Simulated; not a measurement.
# CoCu2SnSe4: which magnetic order is lowest

A self-consistent run ends on one state, which hangs on the start. Several orders of CoCu2SnSe4 are therefore started and their energies compared.

Program: an electronic-structure code. Level of theory: LDA; plane-wave spin-polarised DFT, collinear, default PAW files, self-consistent single point. Results are calculated unless marked as measured.

This is a report of a sequence of runs, with most program output left out.

In doubt: couplings from runs with rigid moments are approximate, which bears on exchange couplings and what follows from them.

## (1) Set-up

The structure is tetragonal, space group I-42m (No. 121). Conventional cell: a = 5.668 Å, b = 5.668 Å, c = 11.315 Å, α = 90.00°, β = 90.00°, γ = 90.00°. Nearest to Co lie 4 Se at 2.42 Å. Cu has 4 Se at 2.42 Å nearest. Nearest to Sn lie 4 Se at 2.56 Å. Nearest to Se lie 2 Cu at 2.42 Å and 1 Co at 2.42 Å and 1 Sn at 2.56 Å. Farther neighbours and most contacts between anions are not listed.

Structure file:

```cif
data_structure
_symmetry_space_group_name_H-M 'I-42m'
_symmetry_Int_Tables_number 121
_cell_length_a 5.6676
_cell_length_b 5.6676
_cell_length_c 11.3146
_cell_angle_alpha 90.000
_cell_angle_beta 90.000
_cell_angle_gamma 90.000
_cell_volume 363.44
loop_
_atom_site_label
_atom_site_type_symbol
_atom_site_symmetry_multiplicity
_atom_site_Wyckoff_symbol
_atom_site_fract_x
_atom_site_fract_y
_atom_site_fract_z
_atom_site_occupancy
Co1 Co 2 a 0.00000 0.00000 0.00000 1
Cu1 Cu 4 d 0.00000 0.50000 0.25000 1
Sn1 Sn 2 b 0.50000 0.50000 0.00000 1
Se1 Se 8 i 0.23940 0.23940 0.13080 1
```

## (2) Start 1: ferro +++

A self-consistent run from these starting moments shows which magnetic state they lead to.

All moments start parallel, the simplest order.

Contents of input.yaml:

```yaml
crystal:
  lattice:
    - [-2.8338, 2.8338, 5.6573]
    - [2.8338, -2.8338, 5.6573]
    - [2.8338, 2.8338, -5.6573]
  atoms:
    - { symbol: Co, position: [0.0, 0.0, 0.0], spin: 3.0 }
    - { symbol: Cu, position: [0.75, 0.25, 0.5], spin: 1.0 }
    - { symbol: Cu, position: [0.25, 0.75, 0.5], spin: 1.0 }
    - { symbol: Sn, position: [0.5, 0.5, 0.0] }
    - { symbol: Se, position: [0.3702, 0.3702, 0.4788] }
    - { symbol: Se, position: [0.6298, 0.1086, 0.0] }
    - { symbol: Se, position: [0.8914, 0.8914, 0.5212] }
    - { symbol: Se, position: [0.1086, 0.6298, 0.0] }
magnetization:
  spin_polarized: true
kpoints:
  mp_grid: { grid: [8, 8, 8] }
hamiltonian:
  xc: lda
scf:
  occupations: { method: fermi_dirac, width: 0.1 }
  lower_state_search: "off"
checkpoint:
  write: ground.run
  compress: false
  write_wavefunctions: false
  write_every: 100000
```

Run with:

```console
dft run input.yaml --threads 4 --pin off --max-ram 8192MiB --backend cpu --events-out ev --progress --plain --runs-dir out
```

Elapsed: 70 s, on 4 threads of Arm Neoverse V2, shared host; peak memory 1.4 GiB; 4.6 min of CPU time.

Site moment by atom:

```tsv
atom	site moment (μB)
Co1	1.91
Cu2	0.06
Cu3	0.06
Sn4	0.00
Se5	0.05
Se6	0.05
Se7	0.05
Se8	0.05
```

The run ends ferromagnetic, with moments up to 1.91 μB; some typed moments fell under 0.15 μB.

## (3) Start 2: ferri +−−

Opposed moments come next; the k mesh has the same density, so that energies compare.

Changes to input.yaml since step 2:

```diff
@@ -7,4 +7,4 @@
     - { symbol: Co, position: [0.0, 0.0, 0.0], spin: 3.0 }
-    - { symbol: Cu, position: [0.75, 0.25, 0.5], spin: 1.0 }
-    - { symbol: Cu, position: [0.25, 0.75, 0.5], spin: 1.0 }
+    - { symbol: Cu, position: [0.75, 0.25, 0.5], spin: -1.0 }
+    - { symbol: Cu, position: [0.25, 0.75, 0.5], spin: -1.0 }
     - { symbol: Sn, position: [0.5, 0.5, 0.0] }
```

It took 61 s on 4 threads; peak memory 1.4 GiB.

Site moment by atom:

```tsv
atom	site moment (μB)
Co1	1.91
Cu2	0.06
Cu3	0.06
Sn4	0.00
Se5	0.05
Se6	0.05
Se7	0.05
Se8	0.05
```

The run ends ferromagnetic, with moments up to 1.91 μB; some typed moments fell under 0.15 μB.

## (4) Run 3 (antiferro q=(1/2,1/2,1/2) +−+−+−)

Wavevectors q are in fractions of the reciprocal vectors of the first cell as typed.

The cell is doubled to 16 atoms to hold this order.

Contents of input.yaml:

```yaml
crystal:
  lattice:
    - [-5.6676, 5.6676, 11.3146]
    - [0.0, 0.0, 11.3146]
    - [0.0, 5.6676, 0.0]
  atoms:
    - { symbol: Co, position: [0.0, 0.0, 0.0], spin: 3.0 }
    - { symbol: Co, position: [0.5, 0.0, 0.0], spin: -3.0 }
    - { symbol: Cu, position: [0.0, 0.25, 0.5], spin: 1.0 }
    - { symbol: Cu, position: [0.5, 0.25, 0.5], spin: -1.0 }
    - { symbol: Cu, position: [0.5, 0.75, 0.5], spin: 1.0 }
    - { symbol: Cu, position: [0.0, 0.75, 0.5], spin: -1.0 }
    - { symbol: Sn, position: [0.0, 0.5, 0.0] }
    - { symbol: Sn, position: [0.5, 0.5, 0.0] }
    - { symbol: Se, position: [0.7606, 0.3702, 0.4788] }
    - { symbol: Se, position: [0.2606, 0.3702, 0.4788] }
    - { symbol: Se, position: [0.2606, 0.1086, 0.0] }
    - { symbol: Se, position: [0.7606, 0.1086, 0.0] }
    - { symbol: Se, position: [0.7394, 0.8914, 0.5212] }
    - { symbol: Se, position: [0.2394, 0.8914, 0.5212] }
    - { symbol: Se, position: [0.7394, 0.6298, 0.0] }
    - { symbol: Se, position: [0.2394, 0.6298, 0.0] }
magnetization:
  spin_polarized: true
kpoints:
  mp_grid: { grid: [4, 8, 8] }
hamiltonian:
  xc: lda
scf:
  occupations: { method: fermi_dirac, width: 0.1 }
  lower_state_search: "off"
checkpoint:
  write: ground.run
  compress: false
  write_wavefunctions: false
  write_every: 100000
```

Elapsed: 2.9 min, on 4 threads; peak memory 3.7 GiB.

Site moment by atom:

```tsv
atom	site moment (μB)
Co1	1.91
Co2	-1.91
Cu3	0.00
Cu4	0.00
Cu5	0.00
Cu6	0.00
Sn7	0.00
Sn8	0.00
Se9	0.04
Se10	-0.04
Se11	-0.04
Se12	0.04
Se13	-0.04
Se14	0.04
Se15	-0.04
Se16	0.04
```

The run ends antiferromagnetic, with moments up to 1.91 μB; some typed moments fell under 0.15 μB, 3.57 meV an atom below the first run in free energy.

## (5) Run 4 (antiferro q=(1/2,1/2,1/2) +−+−−+)

The density is converged from the given moments; the state reached depends on that start.

The cell is doubled to 16 atoms to hold this order.

Changes to input.yaml since step 4:

```diff
@@ -10,4 +10,4 @@
     - { symbol: Cu, position: [0.5, 0.25, 0.5], spin: -1.0 }
-    - { symbol: Cu, position: [0.5, 0.75, 0.5], spin: 1.0 }
-    - { symbol: Cu, position: [0.0, 0.75, 0.5], spin: -1.0 }
+    - { symbol: Cu, position: [0.5, 0.75, 0.5], spin: -1.0 }
+    - { symbol: Cu, position: [0.0, 0.75, 0.5], spin: 1.0 }
     - { symbol: Sn, position: [0.0, 0.5, 0.0] }
```

Run time: 3.3 min. Hardware: 4 threads; peak memory 4.1 GiB.

The run ends antiferromagnetic, with moments up to 1.91 μB; some typed moments fell under 0.15 μB, 3.57 meV an atom below the first run in free energy.

## (6) Energies of the orders

Lowest of the starts tried; no proof of the ground state; magnetic atoms are those with over 0.25 μB in the lowest state with moments; «order kept» is no where a typed moment turned over or fell under 0.15 μB. Ranking, by row:

```tsv
typed order	final state	order kept	energy over the lowest (meV an atom)	energy (meV a magnetic atom)	largest moment (μB)	net moment (μB a cell)	atoms
antiferro q=(1/2,1/2,1/2) +-+-+-	antiferromagnetic	no	0	0	1.912	0	16
antiferro q=(1/2,1/2,1/2) +-+--+	antiferromagnetic	no	0	0	1.912	0	16
ferro +++	ferromagnetic	no	3.57	28.56	1.906	2.575	8
ferri +--	ferromagnetic	no	3.57	28.56	1.906	2.575	8
```

## (7) Summary of results

```
lowest state found                : antiferromagnetic (typed antiferro q=(1/2,1/2,1/2) +−+−+−)
largest site moment in that state : 1.91 μB
net moment a cell in that state   : 0 μB
next state                        : ferromagnetic, 28.6 meV a magnetic atom higher
```

In words: Of the runs that finished, the antiferromagnetic state from the start «antiferro q=(1/2,1/2,1/2) +−+−+−» lies lowest, with moments up to 1.91 μB, 29 meV a magnetic atom below the next, a ferromagnetic state. A coupling run on the lowest state with moments reads a negative rotation (-3.3 meV a cell at q = (0.25, 0.00, 0.00) of its cell, a point of a coarse mesh), so another order, collinear or not, may lie lower; for orders in the ranking the self-consistent energies outweigh this reading. These are free energies at a smearing of 0.1 eV; extrapolated to zero width the step to the next state is 41.4 meV a magnetic atom.

What this leaves open: Only free energies at a smearing of 0.1 eV are compared; with states at the Fermi level the differences shift at zero width. Only 2 distinct end states were reached, which is no proof of the ground state: further patterns and wavevectors are not in the ranking. The cell is a database entry; whether it is the phase that this substance takes at low temperature was not checked, so the results belong to this structure alone. The program's own search for lower states was off in the run that this rests on. This state has no gap, for one spin at least. Whether the real crystal is a metal was not checked: correlation or a distortion that this level or cell lacks can open a gap in such compounds.

[Logs and program files are shortened in this print: banners, set-up blocks, solver, clock and traceback lines can be left out without a mark of their own.]

[Logs are printed without paths, hosts, clocks, repeated set-up lines and the standing remarks that a program may print on its own settings, such as how far it seeks lower states.]

[Hosts, paths, dates, database ids (printed as entryN), source tags and the programs' standing remarks are cut or masked in the printed files.]

[Where a cell is said to come from a database of computed structures, the database is the Materials Project.]
